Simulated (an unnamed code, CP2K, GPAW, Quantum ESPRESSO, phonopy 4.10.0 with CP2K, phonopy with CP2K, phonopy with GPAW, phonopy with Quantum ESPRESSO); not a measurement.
System: AlN, space group Fm-3m.

Symmetry: Fm-3m, No. 225, cubic system. The conventional cell has a = 4.004 Å, b = 4.004 Å, c = 4.004 Å, α = 90.00°, β = 90.00°, γ = 90.00°. Al has 6 N at 2.00 Å nearest. Nearest to N lie 6 Al at 2.00 Å. Farther neighbours and most contacts between anions are not listed.

```cif
data_structure
_symmetry_space_group_name_H-M 'P 1'
_symmetry_Int_Tables_number 1
_cell_length_a 2.8310
_cell_length_b 2.8310
_cell_length_c 2.8310
_cell_angle_alpha 60.000
_cell_angle_beta 60.000
_cell_angle_gamma 60.000
_cell_volume 16.04
loop_
_atom_site_label
_atom_site_type_symbol
_atom_site_fract_x
_atom_site_fract_y
_atom_site_fract_z
_atom_site_occupancy
Al1 Al 0.50000 0.50000 0.50000 1
N2 N 0.00000 0.00000 0.00000 1
```

Level of theory: DFT LDA, Gaussian and plane waves, DZVP-MOLOPT-SR-GTH basis, GTH pseudopotentials, in phonopy 4.10.0 with CP2K 2026.2. Run with grid guard on, DZVP-MOLOPT-SR-GTH basis, cutoff 1200 Ry, smearing width 0.025852 eV, 8×8×8 k-mesh, 1×1×1 supercell, displacement 0.02 Å, n displaced cells 2.

No LO-TO term; unit eigenvectors of the mass-weighted matrix.

Give the vibrational modes at Γ at this level of theory.

2 atoms give 6 modes, of which three are translations at zero and 3 are optical. In the optical mode the centre of mass rests, so N takes the share M(Al)/(M(N) + M(Al)) = 66 % of the kinetic energy. The highest mode in this list at Γ, 476.4 cm⁻¹, has its largest share on N (66 % of the kinetic energy).

The modes at Γ (shares of kinetic energy by element, %):

| mode | frequency (cm⁻¹) | symmetry | Al % | N % |
| --- | --- | --- | --- | --- |
| 1 | 0.0 | T1u | 66 | 34 |
| 2 | 0.0 | T1u | 66 | 34 |
| 3 | 0.0 | T1u | 66 | 34 |
| 4 | 476.4 | T1u | 34 | 66 |
| 5 | 476.4 | T1u | 34 | 66 |
| 6 | 476.4 | T1u | 34 | 66 |

Displacements in mode 5 (476.4 cm⁻¹), the largest set to 1:
```
Al1  0.00  0.00 -0.52
N2   0.00  0.00  1.00
```

Cost of the run (CP2K, forces on displaced supercells, LDA, AlN, 2 atoms, k-mesh 8×8×8, basis DZVP-MOLOPT-SR-GTH, supercell 1×1×1): 78 s of wall time on 2 threads of Arm Neoverse V1, shared host.

[Host names and launcher messages were left out of these logs when they were recorded.]

[Logs are printed without paths, hosts, clocks, repeated set-up lines and the standing remarks that a program may print on its own settings, such as how far it seeks lower states.]

[Hosts, paths, dates, database ids (printed as entryN), source tags and the programs' standing remarks are cut or masked in the printed files.]

[This study's Quantum ESPRESSO runs used version 7.5.]
